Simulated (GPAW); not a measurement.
# SiC (Moissanite): what the settings do to the optical spectrum

How far do the settings move the optical read-outs of SiC (Moissanite)?

Calculated with GPAW 26.7.0; DFT, PBE, plane-wave PAW (GPAW data sets), scalar-relativistic, RPA, optical limit.

## Step 1: Set-up

The structure is hexagonal, space group P6_3mc (No. 186). Conventional cell: a = 3.076 Å, b = 3.076 Å, c = 5.048 Å, α = 90.00°, β = 90.00°, γ = 120.00°. Si has 4 C at 1.87 to 1.94 Å nearest. C has 4 Si at 1.87 to 1.94 Å nearest. Farther neighbours are not listed.

Coordinates:

```xyz
4
Lattice="3.0760 0.0000 0.0000 -1.5380 2.6639 0.0000 0.0000 0.0000 5.0480" Properties=species:S:1:pos:R:3 pbc="T T T"
Si    1.5380    0.8880    2.5240
Si    0.0000    1.7759    0.0000
C     1.5380    0.8880    4.4675
C     0.0000    1.7759    1.9435
```

## Step 2: Bands for the response

The response needs many more empty bands than the density does.

This step: DFT, PBE, plane-wave PAW (GPAW data sets), scalar-relativistic, bands at fixed density (GPAW 26.7.0).

Input file nscf.py:

```python
from ase.dft.bandgap import bandgap
from gpaw import GPAW, FermiDirac

calc = GPAW('gs.gpw').fixed_density(kpts={'size': (12, 12, 7), 'gamma': True}, nbands=39, convergence={'bands': 33},
                                    occupations=FermiDirac(0.001), txt='nscf.txt')
print('gap (eV)', bandgap(calc, output=None)[0])
print('direct gap (eV)', bandgap(calc, direct=True, output=None)[0])
print('top band over the Fermi level (eV)', min(calc.get_eigenvalues(kpt=k)[32] for k in range(len(calc.get_ibz_k_points()))) - calc.get_fermi_level())
calc.write('full.gpw', mode='all')
```

On the command line:

```bash
$ OMP_NUM_THREADS=1 python nscf.py
```

Numbers of over 12 decimals in the logs are rounded to 6 here.

The program printed:

```text
Diagonalizing LCAO Hamiltonian
Converting LCAO to pw mode
convergence criteria:
- Maximum integral of absolute [eigenst]ate change: 4e-08 eV^2 / valence electron
maximum number of iterations: 150

SCF iterations
|iter     |      energy | eigst |  dens |
|iter:   1||             | +3.34 |       |
|iter:   2||             | +1.85 |       |
|iter:   3||             | +0.74 |       |
[...]
|iter:  12||             | -6.30 |       |
|iter:  13||             | -6.86 |       |
|iter:  14||             | -7.54c|       |
SCF steps: 14
  __  _  _
 | _ |_)|_||  |
 |__||  | ||/\| - 26.7.0

Versions:
  Python: 3.12.14
  ASE:    3.29.0
  Numpy:  2.5.5
  Scipy:  1.18.1
  Libxc:  7.0.0

Input parameters:
  mode=PW(ecut=550.0),
  convergence={'bands': 33},
  gpts=array([18, 18, 28]),
  kpts=MonkhorstPack(size=(12, 12, 7), gamma=True),
  maxiter=150,
  nbands=39,
  occupations=Occupations(name='fermi-dirac', width=0.001, fixmagmom=False),
  parallel={},
  xc=XC(name='PBE')

--- standard output ---
gap (eV) 2.314489
direct gap (eV) 4.070247
top band over the Fermi level (eV) 28.096071
```

It took 2.2 min on 1 thread of Arm Neoverse V1, shared host; peak memory 0.28 GiB.

Numbers from this step:

```
gap on the k-mesh      : 2.314 eV
direct gap on the mesh : 4.070 eV
```

## Step 3: Dielectric function, RPA

Transitions between filled and empty bands, summed over the zone, give the optical response, so mesh, band count and broadening shape it.

The induced potential is part of this response.

This step: DFT, PBE, plane-wave PAW (GPAW data sets), scalar-relativistic, RPA, optical limit (GPAW 26.7.0).

Input file df.py:

```python
from gpaw.response.df import DielectricFunction

df = DielectricFunction('full.gpw', frequencies={'type': 'nonlinear', 'domega0': 0.03, 'omega2': 8},
                        ecut=70,
                        eta=0.12,
                        nbands=33,
                        txt='df.txt')
for direction in ['x', 'z']:
    df.get_dielectric_function(xc='RPA', direction=direction, filename=f'df_{direction}.csv')
```

On the command line:

```bash
$ OMP_NUM_THREADS=1 python df.py
```

The program printed:

```text
Using integrator: PointIntegrator
NonLinearFrequencyDescriptor(from 0.000 to 49.084 eV, 463 points)
Nonperiodic BCs:  [False False False]
Using integrator: PointIntegrator
NonLinearFrequencyDescriptor(from 0.000 to 49.084 eV, 463 points)
Nonperiodic BCs:  [False False False]

Calculating chi0 body with:
    Ground state adapter containing:
    Number of spins: 1
    Number of kpoints: 1008
    Number of irreducible kpoints: 112
    Number of completely occupied states: 8
    Number of partially occupied states: 8

    Linear response parametrization:
    q_c: [0.0, 0.0, 0.0]
[...]
Calculating chi0 optical extensions with:
    Ground state adapter containing:
    Number of spins: 1
    Number of kpoints: 1008
    Number of irreducible kpoints: 112
    Number of completely occupied states: 8
    Number of partially occupied states: 8

    Linear response parametrization:
    Number of frequency points: 463
    Planewave cutoff: 70.0
    Number of bands: 33
    Number of planewaves: 55
    Broadening (eta): 0.12
Integrating chi0 head and wings.

Symmetries of q_c:
    Direct symmetries (Uq -> q): 6
    Indirect symmetries (TUq -> q): 6
In total 12 allowed symmetries.

112 groups of equivalent kpoints. 88.888889% reduction.

Integral kind: spectral function wings
```

Elapsed: 14 s, on 1 thread; peak memory 0.29 GiB.

Numbers from this step:

| Item | Value |
| --- | --- |
| electronic dielectric constant ε∞, mean over x, y and z (by symmetry where fewer were run) | 6.757 |
| main peak of Im epsilon, first axis | 6.274 eV |

The Im ε has structure finer than the step of the table below, so its rows give means over 0.5 eV, whole bins alone (the curve runs from 0 to 14.0 eV). Peaks (eV: height): E ∥ x 6.28: 16.6, 7.38: 15.7; E ∥ z 5.22: 11.6, 5.82: 13.7, 6.33: 15.8.

Values under the direct gap are tails of Lorentzian lines. The Im ε by photon energy; means over each step:

```
photon energy (eV)   E ∥ x   E ∥ z
               0.5  0.0121  0.0156
               1.0  0.0250  0.0324
               1.5  0.0397  0.0520
               2.0  0.0575  0.0767
               2.5  0.0807   0.110
               3.0   0.113   0.161
               3.5   0.164   0.247
               4.0   0.256   0.436
               4.5   0.545    1.32
               5.0    1.83    7.00
               5.5    4.53    10.3
               6.0    12.2    13.2
               6.5    14.4    14.9
               7.0    13.9    14.5
               7.5    13.5    13.6
               8.0    10.7    11.1
               8.5    9.90    8.54
               9.0    9.68    7.95
               9.5    6.80    5.92
              10.0    5.75    5.05
              10.5    4.94    4.30
              11.0    4.71    3.79
              11.5    3.44    2.80
              12.0    3.05    3.06
              12.5    2.26    2.55
              13.0    2.30    2.36
              13.5    2.11    1.80
```

## Step 4: Scissors of 0.25 eV

A scissors shift moves all empty bands up rigidly, as a cheap stand-in for the quasiparticle correction.

Changes to df.py since step 3:

```diff
@@ -6,2 +6,3 @@
                         nbands=33,
+                        eshift=0.25,
                         txt='df.txt')
```

On the command line:

```bash
$ OMP_NUM_THREADS=1 python df.py
```

The program printed:

```text
Using integrator: PointIntegrator
NonLinearFrequencyDescriptor(from 0.000 to 49.084 eV, 463 points)
Nonperiodic BCs:  [False False False]
Using integrator: PointIntegrator
NonLinearFrequencyDescriptor(from 0.000 to 49.084 eV, 463 points)
Nonperiodic BCs:  [False False False]

Calculating chi0 body with:
    Ground state adapter containing:
    Number of spins: 1
    Number of kpoints: 1008
    Number of irreducible kpoints: 112
    Number of completely occupied states: 8
    Number of partially occupied states: 8

    Linear response parametrization:
    q_c: [0.0, 0.0, 0.0]
[...]
Calculating chi0 optical extensions with:
    Ground state adapter containing:
    Number of spins: 1
    Number of kpoints: 1008
    Number of irreducible kpoints: 112
    Number of completely occupied states: 8
    Number of partially occupied states: 8

    Linear response parametrization:
    Number of frequency points: 463
    Planewave cutoff: 70.0
    Number of bands: 33
    Number of planewaves: 55
    Broadening (eta): 0.12
Integrating chi0 head and wings.

Symmetries of q_c:
    Direct symmetries (Uq -> q): 6
    Indirect symmetries (TUq -> q): 6
In total 12 allowed symmetries.

112 groups of equivalent kpoints. 88.888889% reduction.

Integral kind: spectral function wings
```

Wall time 14 s (1 thread); peak memory 0.29 GiB.

Read-outs, printed or worked out from the files:

```
electronic dielectric constant ε∞, mean over x, y and z (by symmetry where fewer were run) : 6.577
main peak of Im epsilon, first axis                                                        : 6.522 eV
```

The Im ε, E ∥ x has structure finer than the step of the table below, so its rows give means over 0.25 eV, whole bins alone (the curve runs from 0 to 14.0 eV). Peaks (eV: height): base run 6.282: 16.6, 7.381: 15.7; scissors of 0.25 eV 6.548: 16.5, 7.612: 15.8.

The runs together, line E ∥ x. Table of Im ε, E ∥ x by photon energy; means over each step:

```
photon energy (eV)  base run  scissors of 0.25 eV
              0.25   0.00599              0.00539
              0.50    0.0121               0.0109
              0.75    0.0183               0.0165
              1.00    0.0250               0.0224
              1.25    0.0320               0.0286
              1.50    0.0396               0.0353
              1.75    0.0480               0.0427
              2.00    0.0574               0.0509
              2.25    0.0681               0.0601
              2.50    0.0804               0.0705
              2.75    0.0951               0.0828
              3.00     0.113               0.0972
              3.25     0.135                0.115
              3.50     0.163                0.137
              3.75     0.200                0.164
              4.00     0.252                0.201
              4.25     0.337                0.254
              4.50     0.507                0.339
              4.75      1.00                0.508
              5.00      1.79                 1.01
              5.25      3.03                 1.79
              5.50      4.36                 3.03
              5.75      7.27                 4.36
              6.00      12.1                 7.27
              6.25      16.0                 12.2
              6.50      14.1                 16.0
              6.75      13.4                 14.1
              7.00      13.7                 13.4
              7.25      15.2                 13.7
              7.50      13.5                 15.2
              7.75      11.2                 13.6
              8.00      10.6                 11.3
              8.25      10.5                 10.6
              8.50      9.88                 10.5
              8.75      9.78                 9.88
              9.00      9.81                 9.78
              9.25      8.51                 9.84
              9.50      6.50                 8.53
              9.75      6.22                 6.49
             10.00      5.91                 6.23
             10.25      4.87                 5.93
             10.50      4.93                 4.86
             10.75      5.07                 4.94
             11.00      4.81                 5.08
             11.25      3.94                 4.81
             11.50      3.42                 3.95
             11.75      3.30                 3.41
             12.00      3.13                 3.31
             12.25      2.50                 3.14
             12.50      2.23                 2.51
             12.75      2.22                 2.23
             13.00      2.37                 2.22
             13.25      2.19                 2.38
             13.50      2.10                 2.19
             13.75      2.04                 2.10
```

ε∞ goes from 6.76 to 6.58 and the main peak goes from 6.27 to 6.52 eV, at about the same cost with the bands' step included (this step alone took 14 s, against 14 s).

## Step 5: Scissors of 0.5 eV

Changes to df.py since step 4:

```diff
@@ -6,3 +6,3 @@
                         nbands=33,
-                        eshift=0.25,
+                        eshift=0.5,
                         txt='df.txt')
```

On the command line:

```bash
$ OMP_NUM_THREADS=1 python df.py
```

The program printed:

```text
Using integrator: PointIntegrator
NonLinearFrequencyDescriptor(from 0.000 to 49.084 eV, 463 points)
Nonperiodic BCs:  [False False False]
Using integrator: PointIntegrator
NonLinearFrequencyDescriptor(from 0.000 to 49.084 eV, 463 points)
Nonperiodic BCs:  [False False False]

Calculating chi0 body with:
    Ground state adapter containing:
    Number of spins: 1
    Number of kpoints: 1008
    Number of irreducible kpoints: 112
    Number of completely occupied states: 8
    Number of partially occupied states: 8

    Linear response parametrization:
    q_c: [0.0, 0.0, 0.0]
[...]
Calculating chi0 optical extensions with:
    Ground state adapter containing:
    Number of spins: 1
    Number of kpoints: 1008
    Number of irreducible kpoints: 112
    Number of completely occupied states: 8
    Number of partially occupied states: 8

    Linear response parametrization:
    Number of frequency points: 463
    Planewave cutoff: 70.0
    Number of bands: 33
    Number of planewaves: 55
    Broadening (eta): 0.12
Integrating chi0 head and wings.

Symmetries of q_c:
    Direct symmetries (Uq -> q): 6
    Indirect symmetries (TUq -> q): 6
In total 12 allowed symmetries.

112 groups of equivalent kpoints. 88.888889% reduction.

Integral kind: spectral function wings
```

The job ended after 14 s (1 thread; peak memory 0.29 GiB).

Read-outs, printed or worked out from the files:

```
electronic dielectric constant ε∞, mean over x, y and z (by symmetry where fewer were run) : 6.407
main peak of Im epsilon, first axis                                                        : 6.771 eV
```

The Im ε, E ∥ x has structure finer than the step of the table below, so its rows give means over 0.5 eV, whole bins alone (the curve runs from 0 to 14.0 eV). Peaks (eV: height): base run 6.28: 16.6, 7.38: 15.7; scissors of 0.5 eV 6.76: 16.6, 7.85: 15.8.

The runs together, line E ∥ x. The Im ε, E ∥ x by photon energy; means over each step:

```
photon energy (eV)  base run  scissors of 0.5 eV
               0.5    0.0121             0.00982
               1.0    0.0250              0.0202
               1.5    0.0397              0.0318
               2.0    0.0575              0.0454
               2.5    0.0807              0.0625
               3.0     0.113              0.0850
               3.5     0.164               0.117
               4.0     0.256               0.167
               4.5     0.545               0.259
               5.0      1.83               0.550
               5.5      4.53                1.84
               6.0      12.2                4.55
               6.5      14.4                12.2
               7.0      13.9                14.5
               7.5      13.5                13.9
               8.0      10.7                13.5
               8.5      9.90                10.7
               9.0      9.68                9.91
               9.5      6.80                9.70
              10.0      5.75                6.81
              10.5      4.94                5.77
              11.0      4.71                4.96
              11.5      3.44                4.71
              12.0      3.05                3.46
              12.5      2.26                3.06
              13.0      2.30                2.26
              13.5      2.11                2.31
```

ε∞ goes from 6.76 to 6.41 and the main peak goes from 6.27 to 6.77 eV, at about the same cost with the bands' step included (this step alone took 14 s, against 14 s).

## Step 6: Scissors of 0.75 eV

The gap is opened by hand; the transitions move up and the static response falls.

Changes to df.py since step 5:

```diff
@@ -6,3 +6,3 @@
                         nbands=33,
-                        eshift=0.5,
+                        eshift=0.75,
                         txt='df.txt')
```

On the command line:

```bash
$ OMP_NUM_THREADS=1 python df.py
```

The program printed:

```text
Using integrator: PointIntegrator
NonLinearFrequencyDescriptor(from 0.000 to 49.084 eV, 463 points)
Nonperiodic BCs:  [False False False]
Using integrator: PointIntegrator
NonLinearFrequencyDescriptor(from 0.000 to 49.084 eV, 463 points)
Nonperiodic BCs:  [False False False]

Calculating chi0 body with:
    Ground state adapter containing:
    Number of spins: 1
    Number of kpoints: 1008
    Number of irreducible kpoints: 112
    Number of completely occupied states: 8
    Number of partially occupied states: 8

    Linear response parametrization:
    q_c: [0.0, 0.0, 0.0]
[...]
Calculating chi0 optical extensions with:
    Ground state adapter containing:
    Number of spins: 1
    Number of kpoints: 1008
    Number of irreducible kpoints: 112
    Number of completely occupied states: 8
    Number of partially occupied states: 8

    Linear response parametrization:
    Number of frequency points: 463
    Planewave cutoff: 70.0
    Number of bands: 33
    Number of planewaves: 55
    Broadening (eta): 0.12
Integrating chi0 head and wings.

Symmetries of q_c:
    Direct symmetries (Uq -> q): 6
    Indirect symmetries (TUq -> q): 6
In total 12 allowed symmetries.

112 groups of equivalent kpoints. 88.888889% reduction.

Integral kind: spectral function wings
```

It took 14 s on 1 thread; peak memory 0.29 GiB.

This step gave:

```
electronic dielectric constant ε∞, mean over x, y and z (by symmetry where fewer were run) : 6.249
main peak of Im epsilon, first axis                                                        : 7.024 eV
```

The Im ε, E ∥ x has structure finer than the step of the table below, so its rows give means over 0.25 eV, whole bins alone (the curve runs from 0 to 14.0 eV). Peaks (eV: height): base run 6.282: 16.6, 7.381: 15.7; scissors of 0.75 eV 7.041: 16.6, 8.087: 15.7.

The runs together, line E ∥ x. The Im ε, E ∥ x by photon energy; means over each step:

```
photon energy (eV)  base run  scissors of 0.75 eV
              0.25   0.00599              0.00442
              0.50    0.0121              0.00888
              0.75    0.0183               0.0135
              1.00    0.0250               0.0182
              1.25    0.0320               0.0232
              1.50    0.0396               0.0286
              1.75    0.0480               0.0344
              2.00    0.0574               0.0407
              2.25    0.0681               0.0476
              2.50    0.0804               0.0554
              2.75    0.0951               0.0643
              3.00     0.113               0.0745
              3.25     0.135               0.0865
              3.50     0.163                0.101
              3.75     0.200                0.118
              4.00     0.252                0.140
              4.25     0.337                0.167
              4.50     0.507                0.204
              4.75      1.00                0.257
              5.00      1.79                0.341
              5.25      3.03                0.511
              5.50      4.36                 1.01
              5.75      7.27                 1.80
              6.00      12.1                 3.03
              6.25      16.0                 4.38
              6.50      14.1                 7.30
              6.75      13.4                 12.1
              7.00      13.7                 16.0
              7.25      15.2                 14.1
              7.50      13.5                 13.4
              7.75      11.2                 13.7
              8.00      10.6                 15.2
              8.25      10.5                 13.5
              8.50      9.88                 11.3
              8.75      9.78                 10.6
              9.00      9.81                 10.5
              9.25      8.51                 9.90
              9.50      6.50                 9.81
              9.75      6.22                 9.85
             10.00      5.91                 8.52
             10.25      4.87                 6.53
             10.50      4.93                 6.25
             10.75      5.07                 5.94
             11.00      4.81                 4.88
             11.25      3.94                 4.95
             11.50      3.42                 5.09
             11.75      3.30                 4.83
             12.00      3.13                 3.96
             12.25      2.50                 3.42
             12.50      2.23                 3.32
             12.75      2.22                 3.15
             13.00      2.37                 2.52
             13.25      2.19                 2.24
             13.50      2.10                 2.23
             13.75      2.04                 2.38
```

ε∞ goes from 6.76 to 6.25 and the main peak goes from 6.27 to 7.02 eV, at about the same cost with the bands' step included (this step alone took 14 s, against 14 s).

(Continued in part 2 of 2.)

[Machine, clock and banner lines and Python warnings are left out of the logs.]

[Logs are printed without paths, hosts, clocks, repeated set-up lines and the standing remarks that a program may print on its own settings, such as how far it seeks lower states.]

[Hosts, paths, dates, database ids (printed as entryN), source tags and the programs' standing remarks are cut or masked in the printed files.]
